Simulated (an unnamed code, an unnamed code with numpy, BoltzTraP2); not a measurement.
# GaP: deformation potentials from strained cells, part 2 of 2

Aim: how do the band edges of GaP move and split under small strains?

unnamed code; DFT LDA, scalar-relativistic, plane waves, PAW.

So far. Step 7 (Strained cell: along z, -0.5 %): The run ends at a pressure of -2.36 GPa.

### Step 9. Strained cell: shear along [111], -0.5 %

The same strain reversed: the difference of the two runs gives the linear term.

The cell differs from the one that the last finished run ended in (a 3.873 → 3.835 Å, b 3.873 → 3.835 Å, c 3.873 → 3.835 Å, α 59.3 → 60.7°, β 59.3 → 60.7°, γ 59.3 → 60.7°).

input.yaml

```yaml
crystal:
  lattice:
    - [-0.0272525, 2.71162375, 2.71162375]
    - [2.71162375, -0.0272525, 2.71162375]
    - [2.71162375, 2.71162375, -0.0272525]
  atoms:
    - { symbol: Ga, position: [0.0, 0.0, 0.0] }
    - { symbol: P, position: [0.75, 0.75, 0.75] }
kpoints:
  mp_grid: { grid: [8, 8, 8] }
hamiltonian:
  xc: lda
scf:
  occupations: { method: gaussian, width: 0.01 }
  n_extra_bands: 8
output:
  forces: true
  stress: true
  eigenvalues: true
  eigenstates:
    kpoints:
      - [0.0, 0.42656266, 0.42656266]
      - [0.42656266, 0.0, 0.42656266]
      - [0.42656266, 0.42656266, 0.0]
      - [0.0, 0.5, 0.0]
      - [0.5, 0.0, 0.0]
      - [0.0, 0.0, 0.5]
      - [0.5, 0.5, 0.5]
      - [0.0, 0.0, 0.0]
      - [0.0, 0.0, 0.0]
  write_potential: true
  volumetric_format: npy
relax:
  adjacent_minimum: "off"
  f_tol: 0.002
  max_steps: 30
```

Command:

```sh
> dft run input.yaml --threads 4 --pin off --max-ram 9216MiB --backend cpu --events-out ev --progress --plain --runs-dir out
```

Numbers of over 12 decimals in the logs are rounded to 6 here.

The program printed:

```text
[...]
Crystal: 2 atoms, lattice volume = 40.478 Å³
Basis set: ecut = 420 eV, 779 PW (Γ)
Bands: 17, of which v1, the nominal top of the filled ones, is band 9 counted from 1 (8 counted from 0)
Symmetry: 6 space group operations
[...]
k-points: 65 of 512 (time reversal used)
[...]
k-point 64: bands = [... 5 lower, -3.5261, 0.1531, 5.6395, 5.6395, 8.1942, 11.3926, 11.3926, 14.8135, ... 4 higher]
--- Relaxed structure (4 steps of the walk, 4 accepted, 0 SCFs on fresh bases) ---
  F+E_penalty+E_count = -4433.75148099 eV   max|allowed force component| = 3.973e-4 eV/Å
  atoms:
    - { symbol: Ga, position: [0.000657734, 0.000657734, 0.000657734] }
    - { symbol: P, position: [0.749342, 0.749342, 0.749342] }
[key lines of the parts left out:]
SCF converged after 3 iterations
Free energy (F): -4433.751481 eV
Fermi energy:    7.553571 eV
P = ⅓ Tr σ = -2.7385 GPa (-27.385 kbar)
```

Wall time 3.9 s (4 threads of Arm Neoverse V2, shared host); peak memory 0.37 GiB.

From the run's Fermi level; bands 1 to 9 are filled. Levels at the listed points:

```csv
k1,k2,k3,band 7 (eV),band 8 (eV),band 9 (eV),band 10 (eV),band 11 (eV),band 12 (eV)
0,0.4266,0.4266,-7.106,-3.388,-3.269,0.7154,1.279,8.935
0.4266,0,0.4266,-7.106,-3.388,-3.269,0.7154,1.279,8.935
0.4266,0.4266,0,-7.106,-3.388,-3.269,0.7154,1.279,8.935
0,0.5,0,-7.436,-1.845,-1.788,0.837,3.901,3.976
0.5,0,0,-7.436,-1.845,-1.788,0.837,3.901,3.976
0,0,0.5,-7.436,-1.845,-1.788,0.837,3.901,3.976
0.5,0.5,0.5,-7.401,-1.914,-1.914,0.6406,3.839,3.839
0,0,0,-0.7473,-0.7473,-0.6406,0.8871,3.017,3.017
0,0,0,-0.7473,-0.7473,-0.6406,0.8871,3.017,3.017
```

The relaxation ends 0.4 meV an atom lower, with a largest force component of 4.0e-4 eV/Å.

### Step 10. Deformation potentials

Levels of different cells share no zero. Differences between bands need none; single edges are taken against the potential at the nuclei and a deep semicore band.

This step: DFT LDA, scalar-relativistic, plane waves, PAW (unnamed code with numpy post-processing).

Numbers from this step:

| Property | Result |
| --- | --- |
| bulk modulus | 77.6 GPa |
| conduction volume potential | -0.385 eV, from the deepest semicore band |
| valence volume potential | -2.028 eV, from the deepest semicore band |
| C11 | 129.6 GPa |
| C12 | 51.6 GPa |
| C44 | 68.1 GPa |
| shear deformation potential b | -1.892 eV (Bir-Pikus, valence band at Γ) |
| shear deformation potential d | -4.213 eV (Bir-Pikus, valence band at Γ) |
| Ξu of the Δ valleys | 8.666 eV, Herring-Vogt Xi_u of that conduction valley |
| Ξu of the L valleys | 14.79 eV, Herring-Vogt Xi_u of that conduction valley |
| effective acoustic potentials | 5.83, 6.15 eV, electrons and holes, as the scattering model takes them: the volume part, with a shear part where a uniaxial potential or b and d were obtained; below cubic symmetry the r.m.s. over the strain directions that were run, each counted once |
| volume deformation potential of the gap | 1.644 eV, dE_gap/dlnV |
| pressure coefficient of the gap | -21.2 meV/GPa |

Central differences at +-0.005; hydro per unit volume strain; trig: xy = yz = xz; mean over a degenerate set; potential at the nuclei: smooth potential under a Gaussian of 0.2 Å, mean over atoms; neither reference gives absolute potentials. Deformation, by row:

```csv
strain,band,point,kx (Å⁻¹),ky (Å⁻¹),kz (Å⁻¹),"dE/d(strain), from the electrostatic potential at the nuclei (eV)",the same from the deepest semicore band (eV),lowest branch less the mean (eV),highest branch less the mean (eV)
hydro,conduction,Γ-X 0.85,0.983,0,0,0.407,-0.385,-,-
hydro,conduction,L,-0.576,0.576,-0.576,-4.307,-5.098,-,-
hydro,conduction,Γ,0,0,0,-9.478,-10.27,-,-
hydro,valence,Γ,0,0,0,-1.237,-2.028,0,0
zz,conduction,Γ-X 0.85,0.983,0,0,-2.483,-3.272,-,-
zz,conduction,Γ-X 0.85,0,0,0.983,6.182,5.394,-,-
zz,conduction,L,-0.576,0.576,-0.576,-4.307,-5.095,-,-
zz,conduction,Γ,0,0,0,-9.491,-10.28,-,-
zz,valence,Γ,0,0,0,-1.258,-2.046,-3.783,1.892
trig,conduction,Γ-X 0.85,0.983,0,0,0.051,0.05,-,-
trig,conduction,L,-0.576,0.576,-0.576,-9.854,-9.855,-,-
trig,conduction,L,-0.576,-0.576,-0.576,29.59,29.58,-,-
trig,conduction,Γ,0,0,0,-0.122,-0.122,-,-
trig,valence,Γ,0,0,0,0.012,0.012,-14.6,7.298
```

One per cent more volume, by uniform scaling, moves the gap of 1.44 eV by +16 meV.

### Step 11. Results

```json
{
 "bulk modulus": "77.6 GPa",
 "conduction volume potential": "-0.385 eV, from the deepest semicore band",
 "valence volume potential": "-2.028 eV, from the deepest semicore band",
 "C11": "129.6 GPa",
 "C12": "51.6 GPa",
 "C44": "68.1 GPa",
 "shear deformation potential b": "-1.892 eV (Bir-Pikus, valence band at Γ)",
 "shear deformation potential d": "-4.213 eV (Bir-Pikus, valence band at Γ)",
 "Ξu of the Δ valleys": "8.666 eV, Herring-Vogt Xi_u of that conduction valley",
 "Ξu of the L valleys": "14.79 eV, Herring-Vogt Xi_u of that conduction valley",
 "effective acoustic potentials": "5.83, 6.15 eV, electrons and holes, as the scattering model takes them: the volume part, with a shear part where a uniaxial potential or b and d were obtained; below cubic symmetry the r.m.s. over the strain directions that were run, each counted once",
 "volume deformation potential of the gap": "1.644 eV, dE_gap/dlnV",
 "pressure coefficient of the gap": "-21.2 meV/GPa"
}
```

**Reading.** The gap changes by 1.64 eV per unit of uniform volume strain, and by -21 meV per GPa of hydrostatic pressure. Uniform shrinking of the cell narrows the gap. Strain of the matching symmetry splits the higher L valleys, which are nearly empty at low doping. A stretch along a cube axis splits the equivalent conduction valleys, which repopulates them and changes the conductivity mass. Differences between bands need no reference. Shifts of a single edge depend on the reference, and neither one used here is absolute. The order of the valleys is fragile: by their volume potentials in LDA the L valley drops below the Γ–X at 0.85 valley at a volume change of about +1.3 %. Spin–orbit coupling is left out, which can shift and split bands of the heavier elements. The cell is held at the given size, where this functional leaves a pressure of -2.7 GPa; gaps, masses and elastic constants belong to that cell.

[Launcher and loader lines and one remark on files are left out of these logs.]

[Logs are printed without paths, hosts, clocks, repeated set-up lines and the standing remarks that a program may print on its own settings, such as how far it seeks lower states.]

[Hosts, paths, dates, database ids (printed as entryN), source tags and the programs' standing remarks are cut or masked in the printed files.]
